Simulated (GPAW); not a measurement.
# Bands by layer and vacuum level of the (100) face of fcc Al (7-atom slab), part 2 of 2

Aim: the bands that angle-resolved photoemission would see on the (100) face of fcc Al (7-atom slab), and the vacuum level.

From the literature, measured:
- Work function, clean Al(100): 4.41 eV (quoted literature experimental value). Quoted in “Microstructure, Corrosion and Mechanical Properties of TiC Particles/Al-5Mg Composite Fillers for Tungsten Arc Welding of 5083 Aluminum Alloy”, 2019, pmc:6766326.
- Band energy, surface-state band bottom at Gamma-bar, energy below Fermi level: 2.76 eV (angle-resolved UPS (He I); sputtered and annealed clean single-crystal surface; Band bottom from a parabolic fit to the photoemission dispersion; Table II credits the experimental values to ref. 10). Quoted in “Theoretical analysis of the electronic structure of the stable and metastable c(2x2) phases of Na on Al(001): Comparison with angle-resolved ultra-violet photoemission spectra”, 1998, arxiv:cond-mat/9808012.

GPAW 26.7.0; DFT, PBEsol, PAW datasets of GPAW, plane waves, scalar-relativistic.

So far, work function, upper face (eV): step 2 (relaxation) 4.29.

### Step 3. Bands by layer

This is the main run. States are solved along the surface zone's path and weighed by where they lie along the normal, since photoemission sees the top layers.

run.py reads:

```python
import json
import numpy as np
from ase import Atoms
from ase.parallel import paropen
from gpaw import GPAW, PW, FermiDirac, Mixer, MixerDif, setup_paths

setup_paths.insert(0, '.')
atoms = Atoms(['Al', 'Al', 'Al', 'Al', 'Al', 'Al', 'Al'],
              cell=[[2.863782, 0.0, 0.0], [0.0, 2.863782, 0.0], [0.0, 0.0, 26.15]],
              scaled_positions=[[-0.0, 0.0, 0.733249], [0.5, 0.5, 0.655222], [0.0, 0.0, 0.577438], [0.5, 0.5, 0.5], [0.0, 0.0, 0.422562], [0.5, 0.5, 0.344778], [0.0, 0.0, 0.266751]],
              pbc=(True, True, True))
params = dict(mode=PW(420),
              xc='PBEsol',
              kpts={'size': (14, 14, 1), 'gamma': True},
              occupations=FermiDirac(0.05),
              nbands=-8,
              maxiter=200,
              txt='gs.txt',
              mixer=Mixer(0.05, 8, 80))
atoms.calc = calc = GPAW(**params)
atoms.get_potential_energy()
ef = calc.get_fermi_level()
nk, ns = len(calc.get_ibz_k_points()), calc.get_number_of_spins()
out = dict(free=atoms.get_potential_energy(force_consistent=True), ef=ef, nel=calc.get_number_of_electrons(), cell=atoms.cell[:], frac=atoms.get_scaled_positions(wrap=False),
           eig=[[calc.get_eigenvalues(k, s) for k in range(nk)] for s in range(ns)], forces=atoms.get_forces(apply_constraint=False))
out['v'] = calc.get_electrostatic_potential().mean(axis=(0, 1))
out['site_potential'] = calc.get_atomic_electrostatic_potentials()
dos = calc.dos(shift_fermi_level=False)
e = ef + np.arange(-30, 12, 0.05)
out['e'], out['dos'] = e - ef, dos.raw_dos(e, width=0.15)
kpts = [[0.5, 0.5, 0.0], [0.475, 0.475, 0.0], [0.45, 0.45, 0.0], [0.425, 0.425, 0.0], ..., [0.5, 0.464286, 0.0]]  # list cut here
bands = calc.fixed_density(kpts=kpts, symmetry='off', txt='bands.txt', convergence={'bands': -2})
out['band_e'] = [[bands.get_eigenvalues(k, s) for k in range(len(kpts))] for s in range(ns)]
bands.write('bands.gpw', mode='all')
with paropen('out.json', 'w') as f:
    json.dump(out, f, default=lambda a: a.tolist())
```

On the command line:

```console
$ gpaw-setup -f PBEsol Al > setup.log
$ OMP_NUM_THREADS=1 mpirun -n 2 gpaw python run.py > run.log
```

Numbers of over 12 decimals in the logs are rounded to 6 here.

What it wrote:

```text
__  _  _
 | _ |_)|_||  |
 |__||  | ||/\| - 26.7.0

units:  Angstrom and eV
cores:  2
OpenMP: True

Versions:

Paths:
        _gpaw.cpython-312-x86_64-linux-gnu.so

Git-hashes:

OMP_NUM_THREADS: 1

Environment variables:
  GPAW_CPUPY:          False
  GPAW_DEBUG:          False
  GPAW_MPI_BACKEND:    cgpaw
  GPAW_MPI_OPTIONS:    None
  GPAW_NO_C_EXTENSION: False
  GPAW_NO_GPU_MPI:     False
  GPAW_TRACE:          False
  GPAW_USE_GPUS:       False

Input parameters:
  mode=PW(ecut=420.0),
  kpts=MonkhorstPack(size=(14, 14, 1), gamma=True),
  maxiter=200,
  mixer=Pulay(name='pulay', nmaxold=8, beta=0.05, weight=80, sigma=0.015, g_ss=None),
  nbands=-8,
  occupations=Occupations(name='fermi-dirac', width=0.05, fixmagmom=False),
  xc=XC(name='PBEsol')

Diagonalizing LCAO Hamiltonian
Converting LCAO to pw mode
   .------.
  /|      |
 * |      |
 | |      |
 | |      |
 | |      |
 | |      |
 | |      |
 | |      |
 | |      |
 | |      |
 Al|      |
 | | Al   |
 | |      |
 | |      |
 | |      |
 Al|      |
 | | Al   |
 | |      |
 | |      |
 Al|      |
 | |      |
 | | Al   |
 | |      |
 | |      |
 Al|      |
 | |      |
 | |      |
 | |      |
 | |      |
 | |      |
 | |      |
 | .------.
 |/      /
 *------*

Atoms  # Å, Bohr magnetons
|   | symbol |        x |        y |         z |    initial magnetic moments |
|---|--------|----------|----------|-----------|-----------------------------|
| 0 |     Al | 0.000000 | 0.000000 | 19.174461 | ( 0.0000,  0.0000,  0.0000) |
| 1 |     Al | 1.431891 | 1.431891 | 17.134055 | ( 0.0000,  0.0000,  0.0000) |
| 2 |     Al | 0.000000 | 0.000000 | 15.100004 | ( 0.0000,  0.0000,  0.0000) |
| 3 |     Al | 1.431891 | 1.431891 | 13.075000 | ( 0.0000,  0.0000,  0.0000) |
| 4 |     Al | 0.000000 | 0.000000 | 11.049996 | ( 0.0000,  0.0000,  0.0000) |
| 5 |     Al | 1.431891 | 1.431891 |  9.015945 | ( 0.0000,  0.0000,  0.0000) |
| 6 |     Al | 0.000000 | 0.000000 |  6.975539 | ( 0.0000,  0.0000,  0.0000) |

Unit cell  # Å
| periodic |        x |        y |         z |   lengths |    angles |
|----------|----------|----------|-----------|-----------|-----------|
|      yes | 2.863782 | 0.000000 |  0.000000 |  2.863782 | 90.000000 |
|      yes | 0.000000 | 2.863782 |  0.000000 |  2.863782 | 90.000000 |
|      yes | 0.000000 | 0.000000 | 26.150000 | 26.150000 | 90.000000 |

Number of symmetries: 16
Symmetry operations  # r_c * U_cc + t_c -> r_c
|    | kind |            matrix            |
|----|------|------------------------------|
|  0 |  E   |  1, 0, 0,  0, 1, 0,  0, 0, 1 |
|  1 |  σ   |  1, 0, 0,  0, 1, 0,  0, 0,-1 |
|  2 |  σ   |  1, 0, 0,  0,-1, 0,  0, 0, 1 |
|  3 |  C2  |  1, 0, 0,  0,-1, 0,  0, 0,-1 |
|  4 |  σ   |  0, 1, 0,  1, 0, 0,  0, 0, 1 |
|  5 |  C2  |  0, 1, 0,  1, 0, 0,  0, 0,-1 |
|  6 |  C4  |  0, 1, 0, -1, 0, 0,  0, 0, 1 |
|  7 |  S4  |  0, 1, 0, -1, 0, 0,  0, 0,-1 |
|  8 |  C4  |  0,-1, 0,  1, 0, 0,  0, 0, 1 |
|  9 |  S4  |  0,-1, 0,  1, 0, 0,  0, 0,-1 |
| 10 |  σ   |  0,-1, 0, -1, 0, 0,  0, 0, 1 |
| 11 |  C2  |  0,-1, 0, -1, 0, 0,  0, 0,-1 |
| 12 |  σ   | -1, 0, 0,  0, 1, 0,  0, 0, 1 |
| 13 |  C2  | -1, 0, 0,  0, 1, 0,  0, 0,-1 |
| 14 |  C2  | -1, 0, 0,  0,-1, 0,  0, 0, 1 |
| 15 |  i   | -1, 0, 0,  0,-1, 0,  0, 0,-1 |

BZ-sampling:
  Number of BZ points: 196
  Number of IBZ points: 36

  Monkhorst-Pack size: [14, 14, 1]
  Monkhorst-Pack shift: [0.035714, 0.035714, 0.0]

K-points  # in reciprocal-cell coordinates
|     |                                coordinates |     weight |
|-----|--------------------------------------------|------------|
|   0 | (  0.00000000,   0.00000000,   0.00000000) | 0.00510204 |
|   1 | (  0.07142857,   0.00000000,   0.00000000) | 0.02040816 |
|   2 | (  0.07142857,   0.07142857,   0.00000000) | 0.02040816 |
|   3 | (  0.14285714,   0.00000000,   0.00000000) | 0.02040816 |
|   4 | (  0.14285714,   0.07142857,   0.00000000) | 0.04081633 |
|   5 | (  0.14285714,   0.14285714,   0.00000000) | 0.02040816 |
|   6 | (  0.21428571,   0.00000000,   0.00000000) | 0.02040816 |
|   7 | (  0.21428571,   0.07142857,   0.00000000) | 0.04081633 |
|   8 | (  0.21428571,   0.14285714,   0.00000000) | 0.04081633 |
|   9 | (  0.21428571,   0.21428571,   0.00000000) | 0.02040816 |
| ... |                                            |            |
|  35 | (  0.50000000,   0.50000000,   0.00000000) | 0.00510204 |

Plane wave coefficients: 4228
Cutoff: 420.0 eV

Spin-components: 1 (collinear spins)
Bands:           18
Projectors:      35
Spin-degeneracy: 2
Datatype:        complex128

  Storage: CPU
  Wave functions: 43_410_816 bytes (21_705_408 per core)
  Projectors: 50_645_952 bytes (25_322_976 per core)

Parallelization:
  kpt:    2
  domain: 1
  band:   1

Density:
  Valence electrons: 21.0
  Components: 1
  Grid points: [ 14  14 125]
  Charge: 0.0  # |e|

Potential:
  Grid points: [ 14  14 125]

species:
  Al:
    name:    Aluminium
    Z:       13.0
    valence: 3
    core:    10
    charge:  0.0  # [|e|]
    compensation charges:
      type: gauss
      rc: 0.34  # [Å]
      lmax: 2
    cutoffs:
      filter: 1.91  # [Å]
      core: 2.36  # [Å]
    projectors
    | kind |    occ | energy [eV] | rcut [Å] |
    |------|--------|-------------|----------|
    |   3s |  2.000 |      -7.715 |    1.085 |
    |   3p |  1.000 |      -2.689 |    1.085 |
    |    s |        |      19.497 |    1.085 |
    |    p |        |      24.522 |    1.085 |
    |    d |        |       0.000 |    1.085 |

    Using partial waves for Al as LCAO basis

Reference energy: -46130.894088  # eV

eigensolver:
  PPCG
  Converge bands: occupied
  niter=2

density mixing:
  Pulay-Mixer
  Linear mixing parameters: 0.05
  Old densities: 8
  Fourier metric: weight=80, sigma=0.015

occupation numbers:
  Fermi-Dirac:
    width: 0.0500  # eV

poisson solver:
  ecut: 3360.0  # eV

xc functional:
  name: PBEsol with 2 nearest neighbor stencil

Initialization done in: 2.018 s

convergence criteria:
- Maximum [total energy] change in last 3 cyles: 0.0005 eV / valence electron
- Maximum integral of absolute [dens]ity change: 0.0001 electrons / valence electron
- Maximum integral of absolute [eigenst]ate change: 4e-08 eV^2 / valence electron
maximum number of iterations: 200

SCF iterations
|iter     |     time |      energy | eigst |  dens |
|---------|----------|-------------|-------|-------|
|iter:   1|          |  -27.690746 | -0.17 |       |
|iter:   2|          |  -27.558708 | -1.65 | -0.91 |
|iter:   3|          |  -27.521678 | -2.82 | -0.98 |
|iter:   4|          |  -27.458947 | -2.71 | -1.00 |
|iter:   5|          |  -27.455275 | -2.86 | -1.14 |
|iter:   6|          |  -27.527008 | -2.27 | -1.27 |
|iter:   7|          |  -27.437308 | -2.81 | -1.51 |
|iter:   8|          |  -27.434079 | -3.81 | -2.13 |
|iter:   9|          |  -27.433861c| -4.49 | -2.37 |
|iter:  10|          |  -27.433781c| -5.21 | -2.69 |
|iter:  11|          |  -27.433790c| -5.74 | -2.97 |
|iter:  12|          |  -27.433800c| -6.04 | -3.13 |
|iter:  13|          |  -27.433802c| -7.01 | -3.70 |
|iter:  14|          |  -27.433804c| -7.11 | -3.76 |
|iter:  15|          |  -27.433806c| -7.60c| -4.24c|

Converged in 15 steps
SCF loop duration: 26.197 s (1.746 s/step)
Energy contributions relative to reference atoms: (reference = -46130.894088)

Energy contributions:
  Kinetic:          21.557152
  Coulomb:         -10.681522
  Zero:             -0.037890
  External:          0.000000
  Xc:              -38.256627
  Entropy:          -0.029835
  Spinorbit:         0.000000
  ----------------------------
  Free energy:     -27.448723
  Extrapolated:    -27.433806

dipole moment: (-19.716747, -19.716747, -0.000045)  # |e|*Ang

Fermi level: 1.899
Eigenvalues  # (at kpt = [0.000, 0.000, 0.000])
| band index |      eig [eV] | occ [0-2] |
|------------|---------------|-----------|
|          0 |        -9.006 |     2.000 |
|          1 |        -8.504 |     2.000 |
|          2 |        -7.690 |     2.000 |
|          3 |        -6.587 |     2.000 |
|          4 |        -5.213 |     2.000 |
|          5 |        -3.584 |     2.000 |
|          6 |        -1.658 |     2.000 |
|          7 |        -0.375 |     2.000 |
|          8 |         2.172 |     0.009 |
|          9 |         4.093 |     0.000 |
|         10 |         5.454 |     0.000 |
|         11 |         6.468 |     0.000 |
|         12 |         6.595 |     0.000 |
|         13 |         7.625 |     0.000 |
|         14 |         7.625 |     0.000 |
|         15 |         8.061 |     0.000 |
|        ... |               |           |
|         17 |         8.521 |     0.000 |

No gap
No difference between direct/indirect transitions

Forces  # eV/Ang
|        x |        y |        z |
|----------|----------|----------|
|  0.00000 |  0.00000 | -0.06785 |  # Al   0
| -0.00000 | -0.00000 | -0.01817 |  # Al   1
| -0.00000 |  0.00000 | -0.07403 |  # Al   2
| -0.00000 | -0.00000 |  0.00000 |  # Al   3
| -0.00000 |  0.00000 |  0.07403 |  # Al   4
| -0.00000 | -0.00000 |  0.01817 |  # Al   5
|  0.00000 |  0.00000 |  0.06785 |  # Al   6

Force computation time: 0.308  # s

timing:  # [seconds]
  Total:  54.954  # ━━━━━━━━━━━━━━━━━━━━━━━━━━━━━━━━━━━━━━━━━━━━━━━━━━━━━━━━━
  Init:    1.520  # ━╸
  SCF:    26.197  # ━━━━━━━━━━━━━━━━━━━━━━━━━━━
  Forces:  0.308  # ╸

Max RSS: 306.125  # MiB
```

The job ended after 57 s (2 MPI ranks of Intel Xeon at 2.80GHz (Skylake/Cascade Lake), shared host; 1.8 min of CPU time).

This step gave:

| Item | Value |
| --- | --- |
| free energy | -27.45 eV |
| Fermi energy | 1.899 eV |
| work function, upper face | 4.307 eV |
| work function, lower face | 4.307 eV |
| DOS at the Fermi level | 3.638 states/eV/cell |

A(k,E), total over k along the path and E. Zero: Fermi level.

Ten even steps from '0' (0.0 eV⁻¹) to '9' (6.1 eV⁻¹), each cell a mean:
```
000000004332232022110000010000
000000024310003411020000210000
000001334432123111212222143000
001021462200101312110122324000
002634444000000232103223223510
455144433200000320121212102734
333466330022222222022320013373
485533410000000010421000241474
954544320000000014121023401369
966334201000000032321532014048
633350111210001214212000140326
544401011012321013322014403246
552101001200000110131541032355
121010100122122100313000423440
022101010000000001242255133610
002101001000000010042310435300
002110101200000210213235255000
001211010022222001113323640000
000221011000000011014566400000
000121101200000210213652000000
000022020022222001022000000000
000003202000000020120000000000
```
Columns: k along the path (Å⁻¹) from 0 to 3.75; rows upwards: E (eV) from -7.7 to 3.7.

A(k,E), top over k along the path and E. Zero: Fermi level.

Ten even steps from '0' (0.00 eV⁻¹) to '9' (1.73 eV⁻¹), each cell a mean:
```
000000004232232032210000000000
000000023410003422020000310000
000001334532223111312333242000
000022453100101312111133335000
002744443000000232104333322610
565244332200000220131323202635
443476420023232132022320013384
475533400000000010422000241374
964544220000000014121024401349
755333212000000022421642014036
634440111310001314212000140326
643301021023332013322014403256
342111002200000220131552032453
021010200132223100413000424530
012101120000100002252245143500
001101011000000011033311546100
002210101200000210213346253000
000311010023232001113324620000
000221011000000011014664200000
000021101200000210213321000000
000012020022222101031000000000
000002202000000020220000000000
```
Columns: k along the path (Å⁻¹) from 0 to 3.75; rows upwards: E (eV) from -7.7 to 3.7.

A(k,E), middle over k along the path and E. Zero: Fermi level.

Ten even steps from '0' (0.0 eV⁻¹) to '9' (3.0 eV⁻¹), each cell a mean:
```
000000003330021011100000020000
000000014310003311010000110000
000001234331012110211111143000
002011352300001212100011113000
002523333000000122102111114400
345133423200000320010111102723
222355330012222211011110012362
374322310000000020311000130453
843543310000000012111013301278
975224101000000031211421013059
432350000100000103101000130315
434411010011111002221013303134
753101001100000111121431032247
121010100011111000312000422360
031101010000000001331244122610
002101001000000010042200324400
001110100100000110112123157000
002201010012221001022212560000
000311011000000011014447600000
000121101100000110213872000000
000021020022222001013000000000
000003102000000020121000000000
```
Columns: k along the path (Å⁻¹) from 0 to 3.75; rows upwards: E (eV) from -7.7 to 3.7.

Peaks of A(k,E) at the labelled points: for each region the eleven nearest the zero at most, each over 6 % of that point's highest, and the highest may be left out; weight and spread sum the levels within three half widths or 0.3 eV, so near peaks share levels. Peaks of the spectral function, the first 40 of 82 rows:

```csv
point,weight on,E (eV),A (1/eV),weight near the peak,rms spread of levels (eV)
M,total,-2.74,12.81,2,0
M,total,-2.28,12.69,2,0
M,total,-1.52,15.99,4,0.047
M,total,-1.44,15.08,4,0.047
M,total,-1,7.736,2,0.063
M,total,-0.88,7.745,2,0.063
M,total,-0.5,13.46,3,0.07
M,total,-0.34,7.766,3,0.07
M,total,0.1,6.575,1,0
M,total,0.78,11.92,2,0.013
M,top,-2.74,1.816,0.278,0
M,top,-2.28,4.221,0.672,0
M,top,-1.52,4.767,0.949,0.042
M,top,-1,2.696,0.65,0.062
M,top,-0.88,2.255,0.65,0.062
M,top,-0.5,3.633,0.832,0.071
M,top,-0.34,2.268,0.832,0.071
M,top,0.1,2.406,0.37,0
M,top,0.78,3.722,0.624,0.013
M,middle,-2.74,9.181,1.444,0
M,middle,-2.28,4.244,0.657,0
M,middle,-1.44,9.341,2.102,0.045
M,middle,-1,2.344,0.701,0.061
M,middle,-0.88,3.235,0.701,0.061
M,middle,-0.5,6.193,1.337,0.068
M,middle,-0.34,3.229,1.337,0.068
M,middle,0.1,1.764,0.261,0
M,middle,0.78,4.478,0.753,0.013
Γ,total,-7.12,6.232,1,0
Γ,total,-5.48,6.358,1,0
Γ,total,-3.56,6.362,1,0
Γ,total,-2.28,6.288,1,0
Γ,total,0.28,6.239,1,0
Γ,total,2.2,6.285,1,0
Γ,total,3.56,6.321,1,0
Γ,top,-7.12,1.888,0.303,0
Γ,top,-5.48,2,0.314,0
Γ,top,-3.56,2.215,0.348,0
Γ,top,-2.28,2.155,0.343,0
Γ,top,0.28,1.948,0.312,0
```

From the Fermi level. The planar mean, electrostatic potential by z:

```csv
z (Å),"planar mean, electrostatic potential (eV)"
0.0,4.31
0.5,4.31
1.0,4.31
1.5,4.31
2.0,4.31
2.5,4.31
3.0,4.31
3.5,4.30
4.0,4.28
4.5,4.22
5.0,3.97
5.5,3.11
6.0,0.395
6.5,-6.54
7.0,-13.2
7.5,-6.09
8.0,-1.88
8.5,-6.24
9.0,-13.4
9.5,-6.86
10.0,-1.95
10.5,-5.72
11.0,-13.2
11.5,-7.42
12.0,-2.01
12.5,-5.33
13.0,-13.1
13.5,-7.86
14.0,-2.06
14.5,-4.98
15.0,-12.9
15.5,-8.33
16.0,-2.13
16.5,-4.54
17.0,-12.6
17.5,-8.94
18.0,-2.26
18.5,-3.94
19.0,-12.0
19.5,-9.44
20.0,-1.12
20.5,2.59
21.0,3.82
21.5,4.17
22.0,4.27
22.5,4.30
23.0,4.30
23.5,4.31
24.0,4.31
24.5,4.31
25.0,4.31
25.5,4.31
26.0,4.31
```

The DOS has structure finer than the step of the table below, so its rows give means over 0.5 eV, whole bins alone (the curve runs from -12.2 to 0.4 eV). Peaks (eV: height): -4.90: 2.79, -3.80: 3.04, -3.10: 2.95, -2.00: 3.30, -1.40: 3.46, -0.70: 3.34, -0.10: 3.95.

Table of DOS by E, zero at the Fermi level; means over each step:

E (eV), DOS (states/eV/cell) and a bar:
```
    -11.5       0.00 
    -11.0       0.11 #
    -10.5       0.45 ####
    -10.0       0.71 ######
     -9.5       0.96 #########
     -9.0       0.99 #########
     -8.5       1.23 ###########
     -8.0       1.49 #############
     -7.5       1.41 #############
     -7.0       1.72 ###############
     -6.5       1.72 ################
     -6.0       1.90 #################
     -5.5       1.77 ################
     -5.0       2.47 ######################
     -4.5       2.00 ##################
     -4.0       2.34 #####################
     -3.5       2.30 #####################
     -3.0       2.70 ########################
     -2.5       2.69 ########################
     -2.0       2.92 ##########################
     -1.5       2.90 ##########################
     -1.0       2.96 ###########################
     -0.5       2.43 ######################
      0.0       3.34 ##############################
```

Electrostatic potential energy averaged over the atom's compensation charge by atom:

```csv
atom,electrostatic potential energy averaged over the atom's compensation charge (eV)
Al1,-63.3
Al2,-63.2
Al3,-63.2
Al4,-63.2
Al5,-63.2
Al6,-63.2
Al7,-63.3
```

States with weight above 0.08 nearest the zero at M of the zone, within the window kept, -7.9 to 4.0 eV (levels that the program groups as degenerate share a row):

```csv
E (eV),"weight, total","weight, top","weight, middle"
-1.52,2.00,0.67,0.66
-1.44,1.00,0.16,0.69
-1.41,1.00,0.12,0.75
-1.00,1.00,0.37,0.27
-0.88,1.00,0.28,0.43
-0.49,2.00,0.54,0.93
-0.34,1.00,0.30,0.41
0.11,1.00,0.37,0.26
0.77,1.00,0.32,0.36
0.80,1.00,0.30,0.39
```

States with weight above 0.08 nearest the zero at Γ of the zone, within the window kept, -7.9 to 4.0 eV (levels that the program groups as degenerate share a row):

```csv
E (eV),"weight, total","weight, top","weight, middle"
-7.11,1.00,0.30,0.39
-5.48,1.00,0.32,0.37
-3.56,1.00,0.35,0.30
-2.27,1.00,0.34,0.31
0.27,1.00,0.31,0.37
2.19,1.00,0.36,0.26
3.56,1.00,0.30,0.12
```

States with weight above 0.08 nearest the zero at X of the zone, within the window kept, -7.9 to 4.0 eV (levels that the program groups as degenerate share a row):

```csv
E (eV),"weight, total","weight, top","weight, middle"
-4.13,1.00,0.28,0.44
-4.09,1.00,0.27,0.47
-2.86,1.00,0.32,0.36
-2.68,1.00,0.29,0.43
-1.33,1.00,0.31,0.37
-1.02,1.00,0.30,0.39
0.45,1.00,0.35,0.29
1.08,1.00,0.35,0.30
1.63,1.00,0.34,0.33
2.30,1.00,0.35,0.30
```

The largest force component on a free atom is 0.068 eV/Å, so the geometry isn't quite at rest for these settings.

### Step 4. What came out

| Quantity | Value |
| --- | --- |
| work function | 4.31 eV |

In words: The Fermi level of the (100) face of fcc Al (7-atom slab) lies 4.31 eV below the vacuum. No level with weight over 0.3 between −3.0 and 3.0 eV at the labelled points has over 36 % of its weight in the top region and under 6 % in the middle, the test used here for a surface state; levels near these limits can still be surface states of a thicker slab. Against experiment, the work function is 4.31 eV here and 4.41 eV measured (quoted in “Microstructure, Corrosion and Mechanical Properties of TiC Particles/Al-5Mg Composite Fillers for Tungsten Arc Welding of 5083 Aluminum Alloy”, 2019, pmc:6766326), 0.10 eV lower in the calculation. Small or evenly spaced maxima in the DOS and spectra can be ripples of the k-mesh or the slab's few quantum-well levels. The slab's own atoms span 12.2 Å, so bulk bands appear as a few quantum-well levels, and states of the two faces can mix.

[Logs are printed without paths, hosts, clocks, repeated set-up lines and the standing remarks that a program may print on its own settings, such as how far it seeks lower states.]

[Hosts, paths, dates, database ids (printed as entryN), source tags and the programs' standing remarks are cut or masked in the printed files.]

[Maps of the electrostatic potential energy from the unnamed code leave out the sawtooth potential of an applied field or a dipole correction, so their vacuum need not be flat; work functions include it.]
